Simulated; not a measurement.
## Preparing YVO4 (I4_1/amd) as a host crystal

Aim: the runs on the perfect crystal YVO4 (I4_1/amd) that a defect calculation needs first.

Main program and level: unnamed code; plane-wave PAW DFT, PBEsol; single point of the host's primitive cell on a dense mesh; PAW set soft_1, in the first sound run; inputs show where later runs differ.

### Step 1. The starting structure

Symmetry: I4_1/amd, No. 141, tetragonal system. The conventional cell has a = 7.108 Å, b = 7.108 Å, c = 6.240 Å, α = 90.00°, β = 90.00°, γ = 90.00°. Nearest to Y lie 8 O at 2.29 to 2.42 Å. Nearest to V lie 4 O at 1.71 Å. Nearest to O lie 1 V at 1.71 Å and 2 Y at 2.29 to 2.42 Å. Farther neighbours and most contacts between anions are not listed.

### Step 2. Primitive cell on a dense mesh

A dense mesh gives the host's converged energy, against which the supercell's sampling is tested.

File dense/input.yaml:

```yaml
crystal:
  lattice:
    - [-3.5541789651, 3.5541789651, 3.1197519528]
    - [3.5541789651, -3.5541789651, 3.1197519528]
    - [3.5541789651, 3.5541789651, -3.1197519528]
  atoms:
    - { symbol: "Y", position: [0.0, 0.0, 0.0] }
    - { symbol: "Y", position: [0.75, 0.25, 0.5] }
    - { symbol: V, position: [0.5, 0.5, 0.0] }
    - { symbol: V, position: [0.25, 0.75, 0.5] }
    - { symbol: O, position: [0.0752048631, 0.7598268465, 0.6846219835] }
    - { symbol: O, position: [0.5098268465, 0.3252048631, 0.1846219835] }
    - { symbol: O, position: [0.1405828796, 0.3252048631, 0.8153780165] }
    - { symbol: O, position: [0.0752048631, 0.3905828796, 0.3153780165] }
    - { symbol: O, position: [0.6094171204, 0.9247951369, 0.6846219835] }
    - { symbol: O, position: [0.6747951369, 0.8594171204, 0.1846219835] }
    - { symbol: O, position: [0.6747951369, 0.4901731535, 0.8153780165] }
    - { symbol: O, position: [0.2401731535, 0.9247951369, 0.3153780165] }
basis:
  ecutwfc: 420
  xc_grid: 2
hamiltonian:
  xc: pbesol
  pseudopotentials: { kind: paw, paw: { folder: soft_1 }, xc_functional: pbe }
kpoints:
  mp_grid: { grid: [6, 6, 6] }
scf:
  occupations: { method: fermi_dirac, width: 0.01 }
  max_iter: 80
```

On the command line:

```
> dft run input.yaml --threads 4 --pin off --max-ram 15073MiB --backend cpu --events-out ev --progress --plain --runs-dir out
```

Numbers of over 12 decimals in the logs are rounded to 6 here.

What it wrote:

```text
Engine: dft, x86_64-unknown-linux-gnu
Pseudopotentials: kind: paw
Pseudopotential: Y, paw, valence charge 11, recommended cutoff 420 eV (normal), soft_1/Y.paw
Pseudopotential: V, paw, valence charge 13, recommended cutoff 420 eV (normal), soft_1/V.paw
Pseudopotential: O, paw, valence charge 6, recommended cutoff 420 eV (normal), soft_1/O.paw
Functional definition: PBEsol
  exchange = pbesol_x
  correlation = pbesol_c
Crystal: 12 atoms, lattice volume = 157.637 Å³
Basis set: ecut = 420 eV, 3063 PW (Γ), exchange–correlation on 80×80×80 points (8 copies of the dense FFT grid, shifted against one another)
Bands: 60, of which v1, the nominal top of the filled ones, is band 48 counted from 1 (47 counted from 0)
Symmetry: 16 space group operations
Space group: I41/amd (ITA 141), of the structure as read, at distance tolerance 5.4e-5 Å
k-points: 30 of 216
Non-local potential: Y, projectors of the file, l = 0: 3, l = 1: 2, l = 2: 2, l = 3: 1
Non-local potential: V, projectors of the file, l = 0: 3, l = 1: 2, l = 2: 3, l = 3: 1
Non-local potential: O, projectors of the file, l = 0: 2, l = 1: 2, l = 2: 1
PAW form: soft (Blöchl's): semilocal exchange-correlation on the pseudo side does not see the compensation charge
PAW frozen core: Y, regenerated for the run's functional, and the local potential with it (the file was generated under x = pbe(κ = 0.804, μ = 0.219515), c = pbe(β = 0.066725))
PAW frozen core: V, regenerated for the run's functional, and the local potential with it (the file was generated under x = pbe(κ = 0.804, μ = 0.219515), c = pbe(β = 0.066725))
PAW frozen core: O, regenerated for the run's functional, and the local potential with it (the file was generated under x = pbe(κ = 0.804, μ = 0.219515), c = pbe(β = 0.066725))
PAW one-centre angular grid: Y, 590 points (default); XC on 64 Gauss nodes
PAW one-centre angular grid: V, 590 points (default); XC on 64 Gauss nodes
PAW one-centre angular grid: O, 110 points (default); XC on 64 Gauss nodes
Initial density: superposition of atomic densities (chi_scale 0.1, normalization cell, long waves kept (reshape's long-wave potential 0.00 eV rms))
Initial wavefunctions: pseudopotential atomic-orbital guess
Functional: x = pbesol(κ = 0.804, μ = 0.123457), c = pbesol(β = 0.046)
SCF iter   1: F=—  HF=-17865.380673 eV  |F-HF|=—  |Δ(HF+E_count)|=         —  Δρ=5.29e-2  dr2=4.93e0  ethr=3.10e-3  ⟨swp⟩=5.0  Hψ=5909  notcnv=0  defer=7
preconditioner: auto → Resta (q_TF=auto, 2.512 Å⁻¹)  ε∞=5.1  [insulator: Δε(μ)=2.530 eV  Ē_g=12.804 eV  σ=0.010 eV  W_gap=1.00  n_scr=46 (ndim 8)  ℏωp=25.8 eV  f_vac=0.000  D(μ)=0.00/eV (n_scr^D=0)  ε∞_Penn≈5.1]
SCF iter   2: F=—  HF=-17864.606263 eV  |F-HF|=—  |Δ(HF+E_count)|=   7.74e-1  Δρ=3.03e-2  dr2=1.75e0  ethr=3.10e-3  ⟨swp⟩=2.0  Hψ=2198  notcnv=0  defer=232
SCF iter   3: F=—  HF=-17864.205459 eV  |F-HF|=—  |Δ(HF+E_count)|=   4.01e-1  Δρ=5.13e-3  dr2=6.23e-2  ethr=1.83e-3  ⟨swp⟩=2.0  Hψ=3076  notcnv=0  defer=232
SCF iter   4: F=—  HF=-17864.220526 eV  |F-HF|=—  |Δ(HF+E_count)|=   1.51e-2  Δρ=1.52e-3  dr2=3.18e-3  ethr=6.49e-5  ⟨swp⟩=2.0  Hψ=2690  notcnv=0  defer=232
SCF iter   5: F=—  HF=-17864.222790 eV  |F-HF|=—  |Δ(HF+E_count)|=   2.26e-3  Δρ=6.10e-4  dr2=4.99e-4  ethr=3.31e-6  ⟨swp⟩=2.0  Hψ=2655  notcnv=0  defer=82
automatic band count: iteration 5 solves 55 bands in place of 60: the levels show a gap, and the empty bands left out lie too high to hold charge; the band table lists the bands solved (type scf.n_extra_bands for more)
SCF iter   6: F=—  HF=-17864.223168 eV  |F-HF|=—  |Δ(HF+E_count)|=   3.78e-4  Δρ=1.88e-4  dr2=5.64e-5  ethr=5.20e-7  ⟨swp⟩=2.0  Hψ=2656  notcnv=0  defer=82
SCF iter   7: F=—  HF=-17864.223192 eV  |F-HF|=—  |Δ(HF+E_count)|=   2.42e-5  Δρ=3.81e-5  dr2=2.12e-6  ethr=5.88e-8  ⟨swp⟩=2.0  Hψ=2365  notcnv=0  defer=82
SCF iter   8: F=—  HF=-17864.223195 eV  |F-HF|=—  |Δ(HF+E_count)|=   2.26e-6  Δρ=1.15e-5  dr2=2.27e-7  ethr=2.20e-9  ⟨swp⟩=2.0  Hψ=2284  notcnv=0  defer=82
SCF iter   9: F=-17864.223195 eV  HF=-17864.223195 eV  |F-HF|=3.54e-9  |Δ(HF+E_count)|=   2.58e-7  Δρ=1.67e-6  dr2=4.82e-9  ethr=1.64e-10  ⟨swp⟩=2.0  Hψ=3210  notcnv=0
SCF 1 converged in 9 iterations: F = -17864.223195 eV  dr2 = 4.82e-9
  greatest PAW one-centre occupation: 1.000 electrons in one spin orbital (limit 2), on the V atom at site 3 (counted from 0), in its partial waves of l = 0
SCF converged after 9 iterations
Free energy (F): -17864.223195 eV
Harris-Foulkes:  -17864.223195 eV  (|F-HF|=3.54e-9)
Internal energy: -17864.223195 eV  (E = F + TS)
E sigma→0 (E₀):  -17864.223195 eV
Fermi energy:    7.768534 eV
--- Per-component energies (eV) ---
  E_band       = -845.451417
  E_kinetic    = 2565.183114
  E_local      = -7384.126192  (includes V_loc(G=0)·N_el)
  E_nonlocal   = 635.192020
  E_hartree    = 2803.138303
  E_xc         = -1149.670670
  E_vxc        = -1426.992288  (∫ρ·V_xc dr)
  E_paw        = -8975.648528  (= ΣΔE_a)
  E_vpaw       = -840.992391  (= ΣTr[D̂ρ^β])
  E_aug_tail   = 0.008791  (compensation charges beyond the density's cutoff)
  E_ewald      = -6359.179240
  E_core_change = 0.879209  (= ΣΔE_core)
  E_smearing   = -0.000000  (= −TS)
  E_closure    = -0.000000  (closes the sum)
  Σ components = -17864.223195   (vs F -17864.223195, Δ=0.00e0)
```

Wall time 2.6 s (4 threads of Intel Xeon Platinum 8488C (Sapphire Rapids), shared host); peak memory 0.71 GiB; 9.8 s of CPU time.

The column dr2 measures how far the density is from self-consistency, as an energy; F and HF (Harris–Foulkes) agree once it is small.

### Step 3. Self-consistent run

This step: plane-wave PAW DFT, PBEsol; single point of the defect-free supercell, a test of its k-points; PAW set soft_1.

System of this step: YVO4 (I4_1/amd). Symmetry: I4_1/amd, No. 141, tetragonal system. Conventional cell: a = 7.108 Å, b = 7.108 Å, c = 6.240 Å, α = 90.00°, β = 90.00°, γ = 90.00°. Nearest to Y lie 8 O at 2.29 to 2.42 Å. V has 4 O at 1.71 Å nearest. Nearest to O lie 1 V at 1.71 Å and 2 Y at 2.29 to 2.42 Å. Farther neighbours and most contacts between anions are not listed.

File pristine.sampling/input.yaml:

```yaml
crystal:
  lattice:
    - [7.1083579301, 0.0, 0.0]
    - [0.0, 7.1083579301, 0.0]
    - [0.0, 0.0, 6.2395039055]
  atoms:
    - { symbol: "Y", position: [0.0, 0.0, 0.0] }
    - { symbol: "Y", position: [0.5, 0.5, 0.5] }
    - { symbol: "Y", position: [0.0, 0.5, 0.25] }
    - { symbol: "Y", position: [0.5, 0.0, 0.75] }
    - { symbol: V, position: [0.0, 0.0, 0.5] }
    - { symbol: V, position: [0.5, 0.5, 0.0] }
    - { symbol: V, position: [0.0, 0.5, 0.75] }
    - { symbol: V, position: [0.5, 0.0, 0.25] }
    - { symbol: O, position: [0.1846219835, 0.5, 0.5752048631] }
    - { symbol: O, position: [0.6846219835, 0.0, 0.0752048631] }
    - { symbol: O, position: [0.0, 0.1846219835, 0.3252048631] }
    - { symbol: O, position: [0.5, 0.6846219835, 0.8252048631] }
    - { symbol: O, position: [0.0, 0.8153780165, 0.3252048631] }
    - { symbol: O, position: [0.5, 0.3153780165, 0.8252048631] }
    - { symbol: O, position: [0.3153780165, 0.0, 0.0752048631] }
    - { symbol: O, position: [0.8153780165, 0.5, 0.5752048631] }
    - { symbol: O, position: [0.0, 0.6846219835, 0.9247951369] }
    - { symbol: O, position: [0.5, 0.1846219835, 0.4247951369] }
    - { symbol: O, position: [0.1846219835, 0.0, 0.6747951369] }
    - { symbol: O, position: [0.6846219835, 0.5, 0.1747951369] }
    - { symbol: O, position: [0.3153780165, 0.5, 0.1747951369] }
    - { symbol: O, position: [0.8153780165, 0.0, 0.6747951369] }
    - { symbol: O, position: [0.0, 0.3153780165, 0.9247951369] }
    - { symbol: O, position: [0.5, 0.8153780165, 0.4247951369] }
basis:
  ecutwfc: 420
  xc_grid: 2
hamiltonian:
  xc: pbesol
  pseudopotentials: { kind: paw, paw: { folder: soft_1 }, xc_functional: pbe }
kpoints:
  mp_grid: { grid: [1, 1, 1], shift: [0.25, 0.25, 0.25] }
scf:
  occupations: { method: fermi_dirac, width: 0.01 }
  max_iter: 80
```

What it wrote:

```text
[...]
Crystal: 24 atoms, lattice volume = 315.274 Å³
Basis set: ecut = 420 eV, 6121 PW (Γ), exchange–correlation on 96×96×90 points (8 copies of the dense FFT grid, shifted against one another)
Bands: 120, of which v1, the nominal top of the filled ones, is band 96 counted from 1 (95 counted from 0)
Symmetry: 8 space group operations
k-points: 1
[...]
SCF iter   1: F=—  HF=-35730.768453 eV  |F-HF|=—  |Δ(HF+E_count)|=         —  Δρ=5.30e-2  dr2=9.88e0  ethr=3.10e-3  ⟨swp⟩=5.0  Hψ=384  notcnv=0  defer=5
[...]
SCF iter   9: F=-35728.451835 eV  HF=-35728.451835 eV  |F-HF|=7.15e-9  |Δ(HF+E_count)|=   5.18e-7  Δρ=1.60e-6  dr2=9.58e-9  ethr=1.64e-10  ⟨swp⟩=2.0  Hψ=211  notcnv=0
SCF 1 converged in 9 iterations: F = -35728.451835 eV  dr2 = 9.58e-9
[...]
SCF converged after 9 iterations
Free energy (F): -35728.451835 eV
[...]
Internal energy: -35728.451835 eV  (E = F + TS)
E sigma→0 (E₀):  -35728.451835 eV
Fermi energy:    7.927612 eV
[...]
```

Wall time 0.81 s (4 threads); peak memory 0.62 GiB.

Numbers from this step:

```yaml
energy_over_dense_mesh: -2.27e-4 eV/atom
```

### Step 4. Defect free supercell relaxed from its symmetric sites

This cell, the one that will hold the defects, is built from the relaxed host. Its coarser k-points can move the atoms a little, so it is relaxed from the symmetric sites, as the reference for the test of stability.

This step: plane-wave PAW DFT, PBEsol; relaxation of the defect-free supercell from its symmetric sites; PAW set soft_1.

pristine.symmetric/input.yaml, as its differences from pristine.sampling/input.yaml of step 3:

```diff
@@ -41 +41,12 @@
   max_iter: 80
+output:
+  forces: true
+relax:
+  f_tol: 0.01
+  max_steps: 60
+  escape_saddle: false
+checkpoint:
+  write: "../pristine.symmetric.run"
+  compress: false
+  write_wavefunctions: false
+  write_every: 100000
```

What it wrote:

```text
[... repeated set-up lines and file paths are left out, and long positions are rounded to six places ...]
[...]
Crystal: 24 atoms, lattice volume = 315.274 Å³
Basis set: ecut = 420 eV, 6121 PW (Γ), exchange–correlation on 96×96×90 points (8 copies of the dense FFT grid, shifted against one another)
Bands: 120, of which v1, the nominal top of the filled ones, is band 96 counted from 1 (95 counted from 0)
Symmetry: 8 space group operations
k-points: 1
[...]
SCF iter   1: F=—  HF=-35730.768453 eV  |F-HF|=—  |Δ(HF+E_count)|=         —  Δρ=5.30e-2  dr2=9.88e0  ethr=3.10e-3  ⟨swp⟩=5.0  Hψ=384  notcnv=0  defer=5
[...]
SCF iter   8: F=-35728.451835 eV  HF=-35728.451835 eV  |F-HF|=4.16e-7  |Δ(HF+E_count)|=   4.45e-6  Δρ=1.10e-5  dr2=4.31e-7  ethr=1.30e-9  ⟨swp⟩=4.0  Hψ=317  notcnv=0
SCF 1 converged in 8 iterations: F = -35728.451835 eV  dr2 = 4.31e-7
[...]
relax step   1: F+E_penalty+E_count = -35728.45183537 eV  Δ(F+E_penalty+E_count) = +0.000e0 eV  max|allowed force component| = 4.669e-2 eV/Å  Δτ_max = 0.0000 Å  (8 SCF iters, dr2 threshold 2.50e-6 eV, accepted)
[... the SCF cycles and remarks between the steps are left out from here to the last step ...]
relax step   2: F+E_penalty+E_count = -35728.45323453 eV  Δ(F+E_penalty+E_count) = -1.399e-3 eV  max|allowed force component| = 1.514e-2 eV/Å  Δτ_max = 0.0079 Å  (7 SCF iters, dr2 threshold 1.36e-7 eV, accepted)
relax step   3: F+E_penalty+E_count = -35728.45366051 eV  Δ(F+E_penalty+E_count) = -4.260e-4 eV  max|allowed force component| = 2.373e-2 eV/Å  Δτ_max = 0.0043 Å  (7 SCF iters, accepted)
relax step   4: F+E_penalty+E_count = -35728.45375901 eV  Δ(F+E_penalty+E_count) = -9.851e-5 eV  max|allowed force component| = 1.254e-2 eV/Å  Δτ_max = 0.0010 Å  (6 SCF iters, accepted)
SCF iter   1: F=—  HF=-35728.454116 eV  |F-HF|=—  |Δ(HF+E_count)|=         —  Δρ=6.58e-5  dr2=1.40e-5  ethr=5.08e-8  ⟨swp⟩=2.0  Hψ=210  notcnv=0  defer=16
[...]
SCF iter   4: F=-35728.453780 eV  HF=-35728.453780 eV  |F-HF|=1.31e-8  |Δ(HF+E_count)|=   3.17e-7  Δρ=4.11e-6  dr2=5.76e-8  ethr=5.21e-11  ⟨swp⟩=3.0  Hψ=378  notcnv=0
SCF 5 converged in 4 iterations: F = -35728.453780 eV  dr2 = 5.76e-8
relax step   5: F+E_penalty+E_count = -35728.45377952 eV  Δ(F+E_penalty+E_count) = -2.051e-5 eV  max|allowed force component| = 6.014e-4 eV/Å  Δτ_max = 0.0004 Å  (4 SCF iters, accepted)
SCF converged after 4 iterations
Free energy (F): -35728.453780 eV
[...]
Internal energy: -35728.453780 eV  (E = F + TS)
E sigma→0 (E₀):  -35728.453780 eV
Fermi energy:    7.928850 eV
[...]
--- Forces (eV/Å), atoms counted from 1 ---
  atom   1  Y      0.00059164    -0.00059164     0.00000000
  atom   2  Y      0.00059164    -0.00059164     0.00000000
  atom   3  Y     -0.00059164     0.00059164    -0.00000000
  atom   4  Y     -0.00059164     0.00059164    -0.00000000
  atom   5  V      0.00060137    -0.00060137     0.00000000
  atom   6  V      0.00060137    -0.00060137     0.00000000
  atom   7  V     -0.00060137     0.00060137    -0.00000000
  atom   8  V     -0.00060137     0.00060137    -0.00000000
  atom   9  O      0.00046164     0.00059383    -0.00031237
  atom  10  O      0.00046164     0.00059383    -0.00031237
  atom  11  O      0.00059383     0.00046164    -0.00031237
  atom  12  O      0.00059383     0.00046164    -0.00031237
  atom  13  O     -0.00013971     0.00055924     0.00029363
  atom  14  O     -0.00013971     0.00055924     0.00029363
  atom  15  O      0.00055924    -0.00013971     0.00029363
  atom  16  O      0.00055924    -0.00013971     0.00029363
  atom  17  O      0.00013971    -0.00055924    -0.00029363
  atom  18  O      0.00013971    -0.00055924    -0.00029363
  atom  19  O     -0.00055924     0.00013971    -0.00029363
  atom  20  O     -0.00055924     0.00013971    -0.00029363
  atom  21  O     -0.00046164    -0.00059383     0.00031237
  atom  22  O     -0.00046164    -0.00059383     0.00031237
  atom  23  O     -0.00059383    -0.00046164     0.00031237
  atom  24  O     -0.00059383    -0.00046164     0.00031237
  max |Σ_I F_I| component: 7.59e-19 eV/Å
--- Relaxed structure (5 steps of the walk, 5 accepted, 0 SCFs on fresh bases) ---
  F+E_penalty+E_count = -35728.45377952 eV   max|allowed force component| = 6.014e-4 eV/Å
  atoms:
    - { symbol: Y, position: [-3.90387347735543e-6, 3.9038734773553e-6, 0] }
    - { symbol: Y, position: [0.499996, 0.500004, 0.5] }
    - { symbol: Y, position: [3.9038734773553e-6, 0.499996, 0.25] }
    - { symbol: Y, position: [0.500004, -3.903873477355361e-6, 0.750000] }
    - { symbol: V, position: [0.000271, -0.000271, 0.5] }
    - { symbol: V, position: [0.500271, 0.499729, 0] }
    - { symbol: V, position: [-0.000271, 0.500271, 0.750000] }
    - { symbol: V, position: [0.499729, 0.000271, 0.25] }
    - { symbol: O, position: [0.184890, 0.500937, 0.576329] }
    - { symbol: O, position: [0.684890, 0.000937, 0.076329] }
    - { symbol: O, position: [0.000937, 0.184890, 0.326329] }
    - { symbol: O, position: [0.500937, 0.684890, 0.826329] }
    - { symbol: O, position: [0.000571, 0.815639, 0.324124] }
    - { symbol: O, position: [0.500571, 0.315639, 0.824124] }
    - { symbol: O, position: [0.315639, 0.000571, 0.074124] }
    - { symbol: O, position: [0.815639, 0.500571, 0.574124] }
    - { symbol: O, position: [-0.000571, 0.684361, 0.925876] }
    - { symbol: O, position: [0.499429, 0.184361, 0.425876] }
    - { symbol: O, position: [0.184361, -0.000571, 0.675876] }
    - { symbol: O, position: [0.684361, 0.499429, 0.175876] }
    - { symbol: O, position: [0.315110, 0.499063, 0.173671] }
    - { symbol: O, position: [0.815110, -0.000937, 0.673671] }
    - { symbol: O, position: [-0.000937, 0.315110, 0.923671] }
    - { symbol: O, position: [0.499063, 0.815110, 0.423671] }
```

The job ended after 3.2 s (4 threads; peak memory 0.64 GiB).

Step by step:

```csv
step,energy less that of the first step (eV),largest force component (eV/Å)
1,0.0000,0.0467
2,-0.0014,0.0151
3,-0.0018,0.0237
4,-0.0019,0.0125
5,-0.0019,0.0006
```

Forces are held to the 8 operations that the run works with; a distortion that breaks them can't arise in this run.

Final coordinates:

```
Y V O
1.0
     7.10836    0.00000    0.00000
     0.00000    7.10836    0.00000
     0.00000    0.00000    6.23950
Y V O
4 4 16
Direct
  0.00000 0.00000 0.00000
  0.50000 0.50000 0.50000
  0.00000 0.50000 0.25000
  0.50000 0.00000 0.75000
  0.00027 0.99973 0.50000
  0.50027 0.49973 0.00000
  0.99973 0.50027 0.75000
  0.49973 0.00027 0.25000
  0.18489 0.50094 0.57633
  0.68489 0.00094 0.07633
  0.00094 0.18489 0.32633
  0.50094 0.68489 0.82633
  0.00057 0.81564 0.32412
  0.50057 0.31564 0.82412
  0.31564 0.00057 0.07412
  0.81564 0.50057 0.57412
  0.99943 0.68436 0.92588
  0.49943 0.18436 0.42588
  0.18436 0.99943 0.67588
  0.68436 0.49943 0.17588
  0.31511 0.49906 0.17367
  0.81511 0.99906 0.67367
  0.99906 0.31511 0.92367
  0.49906 0.81511 0.42367
```

(Continued in part 2 of 2.)

[Logs are printed without paths, hosts, clocks, repeated set-up lines and the standing remarks that a program may print on its own settings, such as how far it seeks lower states.]

[Hosts, paths, dates, database ids (printed as entryN), source tags and the programs' standing remarks are cut or masked in the printed files.]

[Runs of the host that timed out are not shown.]

[For some hosts the program warned that the k-mesh of the response run may be too coarse for force constants and the static dielectric constant; such warnings are not always shown.]
